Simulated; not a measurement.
## Optical spectrum of ZnS, level by level

Settings are changed, step by step, from a base run on ZnS. The cell comes from an older database entry, whose edges can differ from later determinations, mostly by under a per cent.

Program: an electronic-structure code. Level of theory: DFT, PBE, plane-wave PAW, default files, scalar-relativistic, independent-particle optical response without local fields. Results are calculated unless marked as measured.

The database entry behind the starting cell differs from later determinations by our own check (about 0.1 % short), so it need not match the best structure at ambient conditions.

In doubt: masses and optical values from hybrid runs of this build are listed as unsure, which bears on optical spectra.

**1. The structure**

The structure is cubic, space group F-43m (No. 216). Conventional cell: a = 5.404 Å, b = 5.404 Å, c = 5.404 Å, α = 90.00°, β = 90.00°, γ = 90.00°. Nearest to Zn lie 4 S at 2.34 Å. Nearest to S lie 4 Zn at 2.34 Å. Farther neighbours and most contacts between anions are not listed.

**2. Spectrum**

With the density converged, the vertical transitions are summed over the zone.

Input file input.yaml:

```yaml
crystal:
  lattice:
    - [0.0, 2.702, 2.702]
    - [2.702, 0.0, 2.702]
    - [2.702, 2.702, 0.0]
  atoms:
    - { symbol: Zn, position: [0.75, 0.75, 0.75] }
    - { symbol: S, position: [0.0, 0.0, 0.0] }
kpoints:
  mp_grid: { grid: [7, 7, 7] }
scf:
  occupations: { method: fixed }
hamiltonian:
  xc: pbe
  pseudopotentials: { kind: paw }
output:
  optics:
    e_range: [0, 20]
    de: 0.05
    sigma: 0.1
    nscf_kmesh: { grid: [10, 10, 10] }
    bands: { spectra_wanted_up_to: 20 }
```

Started as:

```sh
> dft run input.yaml --threads 4 --pin off --max-ram 8192MiB --backend cpu --events-out ev --progress --plain --runs-dir out
```

Numbers of over 12 decimals in the logs are rounded to 6 here.

The program printed:

```text
[...]
Crystal: 2 atoms, lattice volume = 39.454 Å³
Basis set: ecut = 420 eV, 749 PW (Γ)
Bands: 13, of which v1, the nominal top of the filled ones, is band 9 counted from 1 (8 counted from 0)
[...]
Space group: F-43m (ITA 216), of the structure as read, at distance tolerance 3.4e-5 Å
k-points: 20 of 343 (time reversal used)
[...]
preconditioner: auto → none  [insulator: Δε(μ)=2.102 eV  Ē_g=12.200 eV  n_scr=14 (ndim 8)  ℏωp=25.1 eV  f_vac=0.026  ε∞_Penn≈5.2]
[...]
SCF 1 converged in 8 iterations: F = -4222.729307 eV  dr2 = 3.64e-12
[...]
SCF converged after 8 iterations
Free energy (F): -4222.729307 eV
[...]
Fermi energy:    5.787483 eV
[...]
(head of the table of spectra)
# eps_inf(xx yy zz) = 6.304819 6.304819 6.304819
# eps_inf_bands = all
# eps_inf_summed_bands(xx yy zz) = 6.242698 6.242698 6.242698
# eps_inf_completed(xx yy zz) = 6.304819 6.304819 6.304819
# k_sum = mesh_cells
# eps2_relative_error = 0.0009
# eps_inf_relative_error = 0.0037
# f_sum_n_eff(xx yy zz) = 8.927246 8.927246 8.927246 of n_electrons = 18.000000
# f_sum_n_eff_momentum_only(xx yy zz) = 9.714932 9.714932 9.714932
# n_bands = 30
# n_bands_set_by = photon_energy
# valid_up_to_ev = 31.485545
# evaluated_top_ev = 47.600000
# all_electron_strengths = true
# band_completion = completed
# lanczos_steps = 8
# wanted_up_to_ev = 20.000000
# change_inside_cells = 0.0002 (estimated)
```

Elapsed: 6.3 s, on 4 threads of Arm Neoverse V2, shared host; peak memory 0.56 GiB.

Numbers from this step:

```
electronic dielectric constant ε∞, mean over x, y and z (by symmetry where fewer were run)                                                          : 6.305
absorption onset, first axis (α over 10⁴ cm⁻¹, or the direct gap if that lies higher)                                                               : 2.145 eV
main peak of Im epsilon, first axis                                                                                                                 : 5.940 eV
photocurrent from vertical transitions in a film 500 nm thick on a perfect mirror (two passes), AM1.5G, no front reflection, all carriers collected : 11.35 mA/cm²
least direct gap on the mesh                                                                                                                        : 2.109 eV
bands summed                                                                                                                                        : 30
spectra valid up to                                                                                                                                 : 31.49 eV
program's estimate of the k-sum error in Im epsilon                                                                                                 : 0.09 %
electrons in the f-sum                                                                                                                              : 8.927
```

The Im ε, any direction has structure finer than the step of the table below, so its rows give means over 0.5 eV, whole bins alone (the curve runs from 0 to 20 eV). Peaks (eV: height): 5.95: 21.8, 7.40: 10.6.

Table of Im ε, any direction by photon energy; means over each step:

```
photon energy (eV)  Im ε, any direction
               1.5                    0
               2.0                0.115
               2.5                0.823
               3.0                 1.23
               3.5                 1.73
               4.0                 3.81
               4.5                 6.18
               5.0                 5.41
               5.5                 6.90
               6.0                 16.7
               6.5                 9.48
               7.0                 6.71
               7.5                 9.34
               8.0                 7.51
               8.5                 5.07
               9.0                 3.81
               9.5                 2.79
              10.0                 2.49
              10.5                 2.80
              11.0                 2.03
              11.5                 1.59
              12.0                 1.58
              12.5                 1.36
              13.0                 1.09
              13.5                 1.06
              14.0                0.864
              14.5                0.615
              15.0                0.548
              15.5                0.512
              16.0                0.438
              16.5                0.451
              17.0                0.447
              17.5                0.407
              18.0                0.407
              18.5                0.343
              19.0                0.455
              19.5                0.443
```

**3. Base functional on a coarse mesh, 7×7×7**

A hybrid is affordable only on a coarse mesh and without interpolation, so the base functional is run as a yardstick in that way too.

input.yaml, the sections that differ from step 2:

```yaml
kpoints:
  mp_grid: { grid: [5, 5, 5] }
scf:
  occupations: { method: fixed }
  n_extra_bands: 12
output:
  optics:
    e_range: [0, 15]
    de: 0.05
    sigma: 0.2
    nscf_kmesh: { grid: [7, 7, 7] }
    kdotp_interpolation: "off"
    bands: scf
# crystal, hamiltonian: as in step 2
```

The program printed:

```text
[...]
Crystal: 2 atoms, lattice volume = 39.454 Å³
Basis set: ecut = 420 eV, 749 PW (Γ)
Bands: 21, of which v1, the nominal top of the filled ones, is band 9 counted from 1 (8 counted from 0)
[...]
k-points: 10 of 125 (time reversal used)
[...]
SCF 1 converged in 10 iterations: F = -4222.718703 eV  dr2 = 1.82e-14
[...]
SCF converged after 10 iterations
Free energy (F): -4222.718703 eV
[...]
Fermi energy:    5.794440 eV
[...]
(head of the table of spectra)
# eps_inf(xx yy zz) = 6.415016 6.415016 6.415016
# eps_inf_bands = summed_by_request
# eps_inf_summed_bands(xx yy zz) = 6.415016 6.415016 6.415016
# k_sum = mesh_points (output.optics.kdotp_interpolation: off)
# eps_inf_relative_error = 0.0455
# f_sum_n_eff(xx yy zz) = 8.136799 8.136799 8.136799 of n_electrons = 18.000000
# f_sum_n_eff_momentum_only(xx yy zz) = 9.043588 9.043588 9.043588
# n_bands = 21
# valid_up_to_ev = 19.910318
# evaluated_top_ev = 39.450000
# all_electron_strengths = true
```

Wall time 1.2 s (4 threads); peak memory 0.28 GiB.

Numbers from this step:

- electronic dielectric constant ε∞, mean over x, y and z (by symmetry where fewer were run): 6.415
- least direct gap on the mesh: 2.106 eV
- bands summed: 21
- spectra valid up to: 19.91 eV
- electrons in the f-sum: 8.137

The sum runs over mesh points 0.29 Å⁻¹ apart with no interpolation, so peaks are partly noise of the mesh and static values carry its error.

The runs together. The Im ε by photon energy; read off at these points:

```
photon energy (eV)  base run  base functional on a coarse mesh, 7×7×7
              1.50         0                                   2.1e-4
              2.00    0.0142                                     1.56
              2.50     0.843                                   0.0430
              3.00      1.22                                    0.992
              3.50      1.70                                    0.984
              4.00      3.28                                     8.06
              4.50      6.17                                    0.662
              5.00      5.37                                     8.96
              5.50      5.77                                     5.43
              5.90      21.1                                     19.1
              6.00      20.1                                     17.2
              6.50      9.34                                     8.42
              7.00      6.39                                     6.44
              7.40      10.6                                     13.3
              7.50      9.58                                     12.9
              8.00      7.44                                     5.11
              8.50      5.03                                     5.59
              9.00      3.82                                     5.55
              9.50      2.73                                     1.76
             10.00      2.43                                     1.81
             10.50      2.88                                     3.05
             11.00      2.02                                     2.62
             11.50      1.56                                     1.25
             12.00      1.58                                     1.33
             12.50      1.35                                     1.77
             13.00      1.09                                    0.983
             13.50      1.11                                     1.29
             14.00     0.888                                    0.740
             14.50     0.611                                    0.578
             15.00     0.547                                    0.602
             15.50     0.512                                        -
             16.00     0.419                                        -
             16.50     0.453                                        -
             17.00     0.452                                        -
             17.50     0.398                                        -
             18.00     0.414                                        -
             18.50     0.328                                        -
             19.00     0.473                                        -
             19.50     0.473                                        -
             20.00     0.293                                        -
```

ε∞ goes from 6.30 to 6.42 and the least direct gap stays at 2.11 eV, in 18 % of the base run's time. The lines are 0.2 eV wide here and 0.1 eV there, which moves peaks by itself. This run lacks the estimate for the higher bands; the summed bands alone gave 6.24 in the other.

**4. Hybrid HSE06**

With a share of exact exchange the empty bands move up; the electron-hole attraction is still left out at this level.

This step: DFT, HSE06, plane-wave PAW, default files, scalar-relativistic, independent-particle optical response without local fields.

input.yaml, the sections that differ from step 3:

```yaml
hamiltonian:
  xc: hse06
  pseudopotentials: { kind: paw }
output:
  optics:
    e_range: [0, 15]
    de: 0.05
    sigma: 0.2
    nscf_kmesh: { grid: [8, 8, 8] }
    bands: scf
# crystal, kpoints, scf: as in step 3
```

The program printed:

```text
[...]
Crystal: 2 atoms, lattice volume = 39.454 Å³
Basis set: ecut = 420 eV, 749 PW (Γ)
Bands: 21, of which v1, the nominal top of the filled ones, is band 9 counted from 1 (8 counted from 0)
[...]
k-points: 10 of 125 (time reversal used)
[...]
SCF 4 converged in 3 iterations: F = -4223.394882 eV  dr2 = 6.36e-12
[...]
Free energy (F): -4223.394882 eV
[...]
Fermi energy:    5.054493 eV
[...]
(head of the table of spectra)
# eps_inf(xx yy zz) = 4.900257 4.900257 4.900257
# eps_inf_bands = summed_by_request
# eps_inf_summed_bands(xx yy zz) = 4.900257 4.900257 4.900257
# k_sum = mesh_points (a hybrid's exchange is known at the k-points alone)
# f_sum_n_eff(xx yy zz) = 9.125136 9.125136 9.125136 of n_electrons = 18.000000
# f_sum_n_eff_momentum_only(xx yy zz) = 7.860041 7.860041 7.860041
# n_bands = 21
# valid_up_to_ev = 14.066161
# loss_band_truncation_warned_of = loss_summed_bands_xx loss_summed_bands_yy loss_summed_bands_zz
# evaluated_top_ev = 42.900000
# all_electron_strengths = true
```

Wall time 3.3 min (4 threads); peak memory 0.83 GiB; 13 min of CPU time.

Read-outs, printed or worked out from the files:

* electronic dielectric constant ε∞, mean over x, y and z (by symmetry where fewer were run): 4.900
* least direct gap on the mesh: 3.340 eV
* spectra valid up to: 14.07 eV
* electrons in the f-sum: 9.125

The sum runs over mesh points 0.25 Å⁻¹ apart with no interpolation, so peaks are partly noise of the mesh and static values carry its error.

The runs together. Table of Im ε by photon energy; read off at these points:

```
photon energy (eV)  yardstick  hybrid HSE06
             1.500     2.1e-4             0
             1.750     0.0863             0
             2.000       1.56             0
             2.250       1.23             0
             2.500     0.0430             0
             2.750    0.00925        1.2e-4
             3.000      0.992        0.0407
             3.250       4.70         0.601
             3.500      0.984         0.389
             3.750      0.797        0.0122
             4.000       8.06         0.243
             4.100       10.2         0.862
             4.250       7.47          2.26
             4.500      0.662         0.930
             4.750       1.54         0.444
             5.000       8.96          1.95
             5.200       13.1          4.41
             5.250       12.7          4.80
             5.500       5.43          3.54
             5.750       12.2          1.23
             5.900       19.1          3.38
             6.000       17.2          5.45
             6.250       6.74          7.09
             6.500       8.42          6.73
             6.550       8.59          5.80
             6.750       7.34          4.41
             7.000       6.44          13.5
             7.100       8.16          16.4
             7.250       11.7          13.1
             7.400       13.3          8.51
             7.500       12.9          9.01
             7.750       8.11          7.33
             8.000       5.11          6.54
             8.250       6.12          10.1
             8.500       5.59          9.39
             8.650       3.60          10.3
             8.750       3.38          9.53
             9.000       5.55          6.47
             9.250       4.18          5.75
             9.500       1.76          7.28
             9.750       1.29          4.84
            10.000       1.81          4.38
            10.250       2.20          4.42
            10.500       3.05          2.89
            10.750       2.67          2.89
            11.000       2.62          1.31
            11.250       2.57          2.47
            11.500       1.25          2.35
            11.750       1.39          2.33
            12.000       1.33          2.27
            12.250       1.52          2.20
            12.500       1.77          1.63
            12.750       1.06          2.01
            13.000      0.983          1.63
            13.250      0.970          1.33
            13.500       1.29          1.30
            13.750      0.883          1.40
            14.000      0.740          1.77
            14.250      0.731             -
            14.500      0.578             -
            14.750      0.664             -
            15.000      0.602             -
```

Against “base functional on a coarse mesh, 7×7×7”: ε∞ goes from 6.42 to 4.90 and the least direct gap goes from 2.11 to 3.34 eV, at 169 times that run's time.

[end of part 1 of 2]

[Logs are printed without paths, hosts, clocks, repeated set-up lines and the standing remarks that a program may print on its own settings, such as how far it seeks lower states.]

[Hosts, paths, dates, database ids (printed as entryN), source tags and the programs' standing remarks are cut or masked in the printed files.]
